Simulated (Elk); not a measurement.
**HfC: convergence and level of theory in optics**

Settings are changed, step by step, from a base run on HfC. The cell comes from an older database entry, whose edges can differ from later determinations, mostly by under a per cent.

Calculated with Elk 11.2.3 (patched build); DFT, LDA, all-electron APW+lo, Dirac cores, scalar-relativistic bands, independent-particle optical response without local fields.

The database entry behind the starting cell differs from later determinations by our own check (about 0.2 % long), so it need not match the best structure at ambient conditions.

## Step 1: Starting point

It takes space group Fm-3m (No. 225, cubic). The conventional cell has a = 4.650 Å, b = 4.650 Å, c = 4.650 Å, α = 90.00°, β = 90.00°, γ = 90.00°. Nearest to Hf lie 6 C at 2.33 Å. Nearest to C lie 6 Hf at 2.33 Å. Farther neighbours are not listed.

## Step 2: Ground state

First the ground state: is it a metal or has it a gap?

This step: DFT, LDA, all-electron APW+lo, Dirac cores, scalar-relativistic bands, ground state (Elk 11.2.3 (patched build)).

elk.in reads:

```
tasks
  0
  120

xctype
  3

nempty
  12

lorbcnd
  .true.

rgkmax
  7.0

swidth
  0.0018375

maxscl
  100

epsengy
  1e-05

sppath
  './'

avec
  0.000000000000 4.393613239755 4.393613239755
  4.393613239755 0.000000000000 4.393613239755
  4.393613239755 4.393613239755 0.000000000000

atoms
  2
  'Hf.in'
  1
  0.500000000000 0.500000000000 0.500000000000   0.000 0.000 0.000
  'C.in'
  1
  0.000000000000 0.000000000000 0.000000000000   0.000 0.000 0.000

ngridk
  12 12 12
```

On the command line:

```bash
$ OMP_NUM_THREADS=4 elk
```

Numbers of over 12 decimals in the logs are rounded to 6 here.

Output:

```text
┌─────────────────────────┐
│ Elk code version 11.2.3 │
└─────────────────────────┘

All units are atomic (Hartree, Bohr, etc.)

┌─────────────────────────────────────────────────┐
│ Ground-state run starting from atomic densities │
└─────────────────────────────────────────────────┘

Lattice vectors :
   0.000000000       4.393613240       4.393613240
   4.393613240       0.000000000       4.393613240
   4.393613240       4.393613240       0.000000000

Reciprocal lattice vectors :
 -0.7150362315      0.7150362315      0.7150362315
[...]
Charges :
 core                        :    48.00000000
 valence                     :    30.00000000
 interstitial                :    2.711669131
 muffin-tins (core leakage)
  species : 1 (Hf)
   atom 1                    :    70.32249148     ( -0.3853247279E-05)
  species : 2 (C)
   atom 1                    :    4.965839391     (  0.5517109083E-05)
 total in muffin-tins        :    75.28833087
 total calculated charge     :    78.00008337
 total charge                :    78.00000000
 error                       :   0.8337367255E-04

┌──────────────────────────────┐
│ Self-consistent loop stopped │
└──────────────────────────────┘

Wrote STATE.OUT
[key lines of the parts left out:]
total energy                :     -15126.700393511
```

It took 8.7 s on 4 threads of Arm Neoverse V2, shared host; peak memory 0.08 GiB; 28 s of CPU time.

This step gave:

* total energy: -15127 Ha
* Fermi energy: 10.35 eV
* DOS at the Fermi level: 0.2907 states/eV/cell

There are states at the Fermi level within the smearing, so the occupations stay smeared and the carriers get a Drude term.

## Step 3: Independent particles

With the density converged, the vertical transitions are summed over the zone.

This step: DFT, LDA, all-electron APW+lo, Dirac cores, scalar-relativistic bands, independent-particle optical response without local fields (Elk 11.2.3 (patched build)).

Changes to elk.in since step 2:

```diff
@@ -1,4 +1,9 @@
 tasks
-  0
-  120
+  121
+
+optcomp
+  1 1
+
+intraband
+  .true.
 
@@ -17,9 +22,7 @@
 swidth
-  0.0018375
+  0.0055124
 
-maxscl
-  100
-
-epsengy
-  1e-05
+wplot
+  400 100 0
+  0.0 0.58799
```

On the command line:

```bash
$ OMP_NUM_THREADS=4 elk
```

Output:

```text
┌─────────────────────────────────┐
│ Elk code version 11.2.3 started │
└─────────────────────────────────┘

┌────────────────────┐
│ Current task : 121 │
└────────────────────┘
Info(checkmt): changed muffin-tin radius of species 1 (Hf) from   2.8000 to   2.6439
Info(checkmt): changed muffin-tin radius of species 2 (C) from   1.8000 to   1.6997

Info(findsymcrys): atomic basis shift (lattice) :
  0.5000000000      0.5000000000      0.5000000000
See GEOMETRY.OUT for new atomic positions

Info(dielectric):
 dielectric tensor written to EPSILON_ij.OUT
 optical conductivity written to SIGMA_ij.OUT
 plasma frequency written to PLASMA_ij.OUT
 for components
  i = 1, j = 1

┌──────────────────┐
│ Elk code stopped │
└──────────────────┘
```

The job ended after 2.2 s (4 threads; peak memory 0.04 GiB).

Numbers from this step:

| Property | Result |
| --- | --- |
| Drude plasma energy, first axis | 3.386 eV |

Sum at mesh points, not converged in k. Im ε, E ∥ x against photon energy; read off at these points:

```tsv
photon energy (eV)	Im ε, E ∥ x
0.5	97.3
1.0	21.9
1.5	21.3
2.0	14.3
2.5	10.4
3.0	12.4
3.5	10.0
4.0	9.34
4.5	10.3
5.0	10.1
5.5	7.82
6.0	9.32
6.5	7.29
7.0	7.68
7.5	7.22
8.0	6.46
8.5	6.01
9.0	6.30
9.5	5.12
10.0	5.42
10.5	4.62
11.0	5.12
11.5	4.47
12.0	3.03
12.5	2.18
13.0	1.73
13.5	1.61
14.0	1.41
14.5	1.42
15.0	1.29
15.5	1.23
```

The Im ε, E ∥ x has its highest peak at 0.440 eV.

## Step 4: Ground state with PBE

The potential changes, so the ground state is converged anew from the last density.

This step: DFT, PBE, all-electron APW+lo, Dirac cores, scalar-relativistic bands, ground state (Elk 11.2.3 (patched build)).

Changes to elk.in since step 3:

```diff
@@ -1,12 +1,7 @@
 tasks
-  121
-
-optcomp
-  1 1
-
-intraband
-  .true.
+  1
+  120
 
 xctype
-  3
+  20
 
@@ -22,7 +17,9 @@
 swidth
-  0.0055124
+  0.0018375
 
-wplot
-  400 100 0
-  0.0 0.58799
+maxscl
+  100
+
+epsengy
+  1e-05
```

On the command line:

```bash
$ OMP_NUM_THREADS=4 elk
```

Output:

```text
ar             :     -1415.3788691959
 electron-nuclear            :     -34917.791684567
 Hartree                     :      4600.4426443069
 Madelung                    :     -18860.183423309
 xc potential                :     -408.93978816215
 exchange                    :     -310.68107729806
 correlation                 :     -4.556487
 electron entropic           :    -0.89502064997926E-04
 total energy                :     -15133.140657394

Density of states at Fermi energy :    7.896684911
 (states/Hartree/unit cell)

[...]
Charges :
 core                        :    48.00000000
 valence                     :    30.00000000
 interstitial                :    2.726916424
 muffin-tins (core leakage)
  species : 1 (Hf)
   atom 1                    :    70.28567020     (  0.8000049760E-06)
  species : 2 (C)
   atom 1                    :    4.987413380     (  0.8739143924E-05)
 total in muffin-tins        :    75.27308358
 total calculated charge     :    78.00007035
 total charge                :    78.00000000
 error                       :   0.7035465043E-04

┌──────────────────────────────┐
│ Self-consistent loop stopped │
└──────────────────────────────┘

Wrote STATE.OUT
[key lines of the parts left out:]
total energy                :     -15136.003782275
```

Wall time 12 s (4 threads); peak memory 0.1 GiB; 36 s of CPU time.

This step gave:

- total energy: -15136 Ha
- Fermi energy: 10.66 eV
- DOS at the Fermi level: 0.2665 states/eV/cell

## Step 5: Functional PBE

Another local or semilocal functional on the same cell shows how much of the result is the choice of functional.

This step: DFT, PBE, all-electron APW+lo, Dirac cores, scalar-relativistic bands, independent-particle optical response without local fields (Elk 11.2.3 (patched build)).

Changes to elk.in since step 4:

```diff
@@ -1,4 +1,9 @@
 tasks
-  1
-  120
+  121
+
+optcomp
+  1 1
+
+intraband
+  .true.
 
@@ -17,9 +22,7 @@
 swidth
-  0.0018375
+  0.0055124
 
-maxscl
-  100
-
-epsengy
-  1e-05
+wplot
+  400 100 0
+  0.0 0.58799
```

On the command line:

```bash
$ OMP_NUM_THREADS=4 elk
```

Output:

```text
┌─────────────────────────────────┐
│ Elk code version 11.2.3 started │
└─────────────────────────────────┘

Info(readinput): the functional depends on the density's gradient
 muffin-tin radial points multiplied by    2.00000
 (not where nrmtscf is given)

┌────────────────────┐
│ Current task : 121 │
└────────────────────┘
Info(checkmt): changed muffin-tin radius of species 1 (Hf) from   2.8000 to   2.6439
Info(checkmt): changed muffin-tin radius of species 2 (C) from   1.8000 to   1.6997

Info(findsymcrys): atomic basis shift (lattice) :
  0.5000000000      0.5000000000      0.5000000000
See GEOMETRY.OUT for new atomic positions

Info(dielectric):
 dielectric tensor written to EPSILON_ij.OUT
 optical conductivity written to SIGMA_ij.OUT
 plasma frequency written to PLASMA_ij.OUT
 for components
  i = 1, j = 1

┌──────────────────┐
│ Elk code stopped │
└──────────────────┘
```

It took 2.4 s on 4 threads; peak memory 0.04 GiB.

Numbers from this step:

| Item | Value |
| --- | --- |
| Drude plasma energy, first axis | 3.392 eV |

The runs together. Table of Im ε by photon energy; read off at these points:

```tsv
photon energy (eV)	base run	functional PBE
0.5	97.3	89.9
1.0	21.9	22.9
1.5	21.3	18.8
2.0	14.3	13.7
2.5	10.4	9.79
3.0	12.4	11.3
3.5	10.0	9.99
4.0	9.34	9.71
4.5	10.3	8.87
5.0	10.1	8.99
5.5	7.82	7.82
6.0	9.32	9.06
6.5	7.29	7.48
7.0	7.68	7.31
7.5	7.22	7.93
8.0	6.46	6.66
8.5	6.01	5.67
9.0	6.30	6.44
9.5	5.12	5.22
10.0	5.42	5.32
10.5	4.62	4.57
11.0	5.12	4.72
11.5	4.47	4.31
12.0	3.03	3.25
12.5	2.18	2.18
13.0	1.73	1.88
13.5	1.61	1.68
14.0	1.41	1.31
14.5	1.42	1.44
15.0	1.29	1.31
15.5	1.23	1.28
```

The Drude plasma energy along the first axis stays at 3.39 eV, at 1.3 times the base run's time with the bands' step included (this step alone took 2.4 s, against 2.2 s).

## Step 6: Ground state with TB-mBJ

This step: DFT, mBJ, all-electron APW+lo, Dirac cores, scalar-relativistic bands, ground state (Elk 11.2.3 (patched build)).

Changes to elk.in since step 5:

```diff
@@ -1,12 +1,10 @@
 tasks
-  121
-
-optcomp
-  1 1
-
-intraband
-  .true.
+  1
+  120
 
 xctype
-  20
+  100 208 12
+
+metagga
+  .true.
 
@@ -22,7 +20,9 @@
 swidth
-  0.0055124
+  0.0018375
 
-wplot
-  400 100 0
-  0.0 0.58799
+maxscl
+  100
+
+epsengy
+  1e-05
```

On the command line:

```bash
$ OMP_NUM_THREADS=4 elk
```

Output:

```text
1.2102598620
 Madelung                    :     -18868.099721978
 xc potential                :     -418.67151724167
 exchange                    :      0.000000
 correlation                 :      0.000000
 electron entropic           :    -0.81747075170436E-04
 total energy                :     -14814.590676935

Density of states at Fermi energy :    7.225687907
 (states/Hartree/unit cell)

Estimated indirect band gap :   0.5685184943E-02
 from k-point 2 to k-point 36
Estimated direct band gap   :   0.1158302433E-01
 at k-point 2

[...]
valence                     :    30.00000000
 interstitial                :    2.760911063
 muffin-tins (core leakage)
  species : 1 (Hf)
   atom 1                    :    70.20131368     (  0.9887013732E-06)
  species : 2 (C)
   atom 1                    :    5.037775258     (  0.7532548525E-05)
 total in muffin-tins        :    75.23908894
 total calculated charge     :    78.00020268
 total charge                :    78.00000000
 error                       :   0.2026777512E-03

Tran-Blaha '09 constant c :    1.229186544

┌──────────────────────────────┐
│ Self-consistent loop stopped │
└──────────────────────────────┘

Wrote STATE.OUT
[key lines of the parts left out:]
total energy                :     -14820.355508758
```

Run time: 54 s. Hardware: 4 threads; peak memory 0.19 GiB.

Numbers from this step:

* Fermi energy: 11.09 eV
* DOS at the Fermi level: 0.2231 states/eV/cell

## Step 7: Functional TB-mBJ

TB-mBJ opens gaps towards measured values at semilocal cost, and tends to narrow the bands.

This step: DFT, mBJ, all-electron APW+lo, Dirac cores, scalar-relativistic bands, independent-particle optical response without local fields (Elk 11.2.3 (patched build)).

Changes to elk.in since step 6:

```diff
@@ -1,4 +1,9 @@
 tasks
-  1
-  120
+  121
+
+optcomp
+  1 1
+
+intraband
+  .true.
 
@@ -20,9 +25,7 @@
 swidth
-  0.0018375
+  0.0055124
 
-maxscl
-  100
-
-epsengy
-  1e-05
+wplot
+  400 100 0
+  0.0 0.58799
```

On the command line:

```bash
$ OMP_NUM_THREADS=4 elk
```

Output:

```text
┌─────────────────────────────────┐
│ Elk code version 11.2.3 started │
└─────────────────────────────────┘

Info(readinput): parameters set by metagga option
 lmaxi : 2
 gmaxvr :    16.00000000
 nrmtscf :    3.000000000
 msmgmt : 4
 epspot :    1000000.000
 epsengy :   0.1000000000E-05
 rminall :   0.1000000000E-04

┌────────────────────┐
│ Current task : 121 │
└────────────────────┘
Info(checkmt): changed muffin-tin radius of species 1 (Hf) from   2.8000 to   2.6439
Info(checkmt): changed muffin-tin radius of species 2 (C) from   1.8000 to   1.6997

Info(findsymcrys): atomic basis shift (lattice) :
  0.5000000000      0.5000000000      0.5000000000
See GEOMETRY.OUT for new atomic positions

Info(dielectric):
 dielectric tensor written to EPSILON_ij.OUT
 optical conductivity written to SIGMA_ij.OUT
 plasma frequency written to PLASMA_ij.OUT
 for components
  i = 1, j = 1

┌──────────────────┐
│ Elk code stopped │
└──────────────────┘
```

It took 2.6 s on 4 threads; peak memory 0.04 GiB; 10 s of CPU time.

Numbers from this step:

| Quantity | Value |
| --- | --- |
| Drude plasma energy, first axis | 3.418 eV |

TB-mBJ gaps from this build of Elk lie 0.1 to 0.25 eV off published all-electron values in test cases.

The Im ε has structure finer than the step of the table below, so its rows give means over 0.5 eV, whole bins alone (the curve runs from 0.32 to 16.0 eV). Peaks (eV: height): base run 0.44: 107; functional TB-mBJ 0.64: 46.5, 1.92: 18.0.

The runs together. Table of Im ε by photon energy; means over each step:

```tsv
photon energy (eV)	base run	functional TB-mBJ
1.0	26.9	28.3
1.5	20.0	13.3
2.0	14.6	15.0
2.5	10.8	8.60
3.0	12.1	8.84
3.5	10.0	9.51
4.0	8.85	7.93
4.5	9.65	7.89
5.0	9.35	8.51
5.5	7.71	7.91
6.0	8.79	7.74
6.5	7.55	7.47
7.0	7.65	6.75
7.5	7.21	7.55
8.0	6.55	6.90
8.5	6.31	6.29
9.0	6.31	6.62
9.5	5.40	5.97
10.0	5.19	5.59
10.5	4.75	4.57
11.0	5.20	4.79
11.5	4.54	4.79
12.0	3.16	4.06
12.5	2.24	2.64
13.0	1.89	2.06
13.5	1.65	1.60
14.0	1.47	1.60
14.5	1.48	1.33
15.0	1.29	1.32
15.5	1.24	1.27
```

The Drude plasma energy along the first axis goes from 3.39 to 3.42 eV, at 5.2 times the base run's time with the bands' step included (this step alone took 2.6 s, against 2.2 s).

## Step 8: Ground state with TB-mBJ and spin-orbit coupling

This step: DFT, mBJ, all-electron APW+lo, Dirac cores, scalar-relativistic bands with second-variational spin-orbit coupling, ground state (Elk 11.2.3 (patched build)).

Changes to elk.in since step 7:

```diff
@@ -1,9 +1,4 @@
 tasks
-  121
-
-optcomp
-  1 1
-
-intraband
-  .true.
+  1
+  120
 
@@ -24,8 +19,16 @@
 
+spinorb
+  .true.
+
+cmagz
+  .true.
+
 swidth
-  0.0055124
+  0.0018375
 
-wplot
-  400 100 0
-  0.0 0.58799
+maxscl
+  100
+
+epsengy
+  1e-05
```

On the command line:

```bash
$ OMP_NUM_THREADS=4 elk
```

Output:

```text
ecies : 2 (C)
   atom 1                    :  -0.1389398836E-23
 total in muffin-tins        :  -0.1492722023E-22
 total moment                :  -0.1489177554E-22

Tran-Blaha '09 constant c :    1.228189926

RMS change in Kohn-Sham potential (target) :    1.887111347     (   1000000.000    )
Absolute change in total energy (target)   :   0.1133820288E-02 (  0.1000000000E-04)

[... 11 loops left out ...]

┌──────────────────┐
│ Loop number : 14 │
└──────────────────┘

Energies :
 Fermi                       :     0.408846
[...]
total in muffin-tins        :    75.24003777
 total calculated charge     :    78.00020349
 total charge                :    78.00000000
 error                       :   0.2034884751E-03

Moments :
 interstitial                :   0.2911261518E-21
 muffin-tins
  species : 1 (Hf)
   atom 1                    :  -0.2289711644E-22
  species : 2 (C)
   atom 1                    :   0.9717163227E-23
 total in muffin-tins        :  -0.1317995321E-22
 total moment                :   0.2779461986E-21

Tran-Blaha '09 constant c :    1.228477962

┌──────────────────────────────┐
│ Self-consistent loop stopped │
└──────────────────────────────┘

Wrote STATE.OUT
[key lines of the parts left out:]
total energy                :     -14820.379625219
```

Wall time 3.2 min (4 threads); peak memory 0.53 GiB; 12 min of CPU time.

Read-outs, printed or worked out from the files:

* Fermi energy: 11.13 eV
* DOS at the Fermi level: 0.2400 states/eV/cell
* total moment: 2.78e-22 μB

## Step 9: Spin-orbit coupling, TB-mBJ

Spin-orbit coupling splits p, d and f bands, most on heavy atoms, and doubles the states to solve for.

This step: DFT, mBJ, all-electron APW+lo, Dirac cores, scalar-relativistic bands with second-variational spin-orbit coupling, independent-particle optical response without local fields (Elk 11.2.3 (patched build)).

Changes to elk.in since step 8:

```diff
@@ -1,4 +1,9 @@
 tasks
-  1
-  120
+  121
+
+optcomp
+  1 1
+
+intraband
+  .true.
 
@@ -26,9 +31,7 @@
 swidth
-  0.0018375
+  0.0055124
 
-maxscl
-  100
-
-epsengy
-  1e-05
+wplot
+  400 100 0
+  0.0 0.58799
```

On the command line:

```bash
$ OMP_NUM_THREADS=4 elk
```

Output:

```text
┌─────────────────────────────────┐
│ Elk code version 11.2.3 started │
└─────────────────────────────────┘

Info(readinput): parameters set by metagga option
 lmaxi : 2
 gmaxvr :    16.00000000
 nrmtscf :    3.000000000
 msmgmt : 4
 epspot :    1000000.000
 epsengy :   0.1000000000E-05
 rminall :   0.1000000000E-04

┌────────────────────┐
│ Current task : 121 │
└────────────────────┘

Warning(chksvso): spin-orbit splittings by the second variation are low [figures from our tests cut]: local-orbitals by j (lorbdm 7 and 8, zora) mend levels alone
Info(checkmt): changed muffin-tin radius of species 1 (Hf) from   2.8000 to   2.6439
Info(checkmt): changed muffin-tin radius of species 2 (C) from   1.8000 to   1.6997

Info(findsymcrys): atomic basis shift (lattice) :
  0.5000000000      0.5000000000      0.5000000000
See GEOMETRY.OUT for new atomic positions

Info(dielectric):
 dielectric tensor written to EPSILON_ij.OUT
 optical conductivity written to SIGMA_ij.OUT
 plasma frequency written to PLASMA_ij.OUT
 for components
  i = 1, j = 1

┌──────────────────┐
│ Elk code stopped │
└──────────────────┘
```

Elapsed: 8.4 s, on 4 threads; peak memory 0.04 GiB.

This step gave:

- Drude plasma energy, first axis: 3.268 eV

TB-mBJ gaps from this build of Elk lie 0.1 to 0.25 eV off published all-electron values in test cases.

The Im ε has structure finer than the step of the table below, so its rows give means over 0.5 eV, whole bins alone (the curve runs from 0.32 to 16.0 eV). Peaks (eV: height): functional TB-mBJ 0.64: 46.5, 1.92: 18.0; spin-orbit coupling, TB-mBJ 0.68: 49.6, 1.88: 19.5.

The runs together. Im ε against photon energy; means over each step:

```tsv
photon energy (eV)	functional TB-mBJ	spin-orbit coupling, TB-mBJ
1.0	28.3	30.3
1.5	13.3	14.0
2.0	15.0	15.7
2.5	8.60	8.80
3.0	8.84	9.17
3.5	9.51	9.56
4.0	7.93	8.14
4.5	7.89	8.00
5.0	8.51	8.70
5.5	7.91	7.81
6.0	7.74	7.81
6.5	7.47	7.33
7.0	6.75	6.98
7.5	7.55	7.63
8.0	6.90	6.65
8.5	6.29	6.48
9.0	6.62	6.55
9.5	5.97	6.11
10.0	5.59	5.43
10.5	4.57	4.78
11.0	4.79	4.88
11.5	4.79	4.59
12.0	4.06	3.96
12.5	2.64	2.60
13.0	2.06	2.06
13.5	1.60	1.58
14.0	1.60	1.61
14.5	1.33	1.33
15.0	1.32	1.31
15.5	1.27	1.31
```

Against “functional TB-mBJ”: The Drude plasma energy along the first axis goes from 3.42 to 3.27 eV, at 3.6 times that run's time with the bands' step included (this step alone took 8.4 s, against 2.6 s).

## Step 10: The ladder

Times include the step that made the bands; memory is that of the last step alone.

Times are for 4 threads of Arm Neoverse V2, shared host. Results by setting:

```tsv
no.	run	Drude plasma energy, first axis (eV)	time	memory (GiB)
1	independent particles	3.386	11 s	0.04
2	functional PBE	3.392	14 s	0.04
3	functional TB-mBJ	3.418	57 s	0.04
4	spin-orbit coupling, TB-mBJ	3.268	3.4 min	0.04
```

## Step 11: Results

- Drude plasma energy, first axis: 3.39 eV

The Drude plasma energy along the first axis moves most in “spin-orbit coupling, TB-mBJ, against functional TB-mBJ” (-4 %). It changes by under 1 % in “functional TB-mBJ” and “functional PBE”. Along x the bare Drude plasma energy is 3.4 eV; Re ε first rises through zero at 0.32 eV, far lower, because interband transitions screen the carriers. Im ε is 98 there, so the loss peak at that energy is weak. Across the runs of step 10 the Drude plasma energy, first axis runs from 3.27 eV (spin-orbit coupling, TB-mBJ) to 3.42 eV (functional TB-mBJ), while the wall time spans a factor of 19. The carriers' damping of 0.15 eV is typed, not computed; at 0.8 eV the carriers give 8 % of Im ε along the first axis; the rest comes from the sum over bands, which at low energy also holds close bands and the noise of the mesh. Spin-orbit coupling is left out of the base run although heavy atoms are present. In the base run the sum runs over mesh points 0.20 Å⁻¹ apart with no interpolation, so peaks are partly noise of the mesh, and the Drude plasma energy, a sum over the Fermi surface, isn't converged.

[Machine, clock and banner lines and Python warnings are left out of the logs.]

[Logs are printed without paths, hosts, clocks, repeated set-up lines and the standing remarks that a program may print on its own settings, such as how far it seeks lower states.]

[Hosts, paths, dates, database ids (printed as entryN), source tags and the programs' standing remarks are cut or masked in the printed files.]
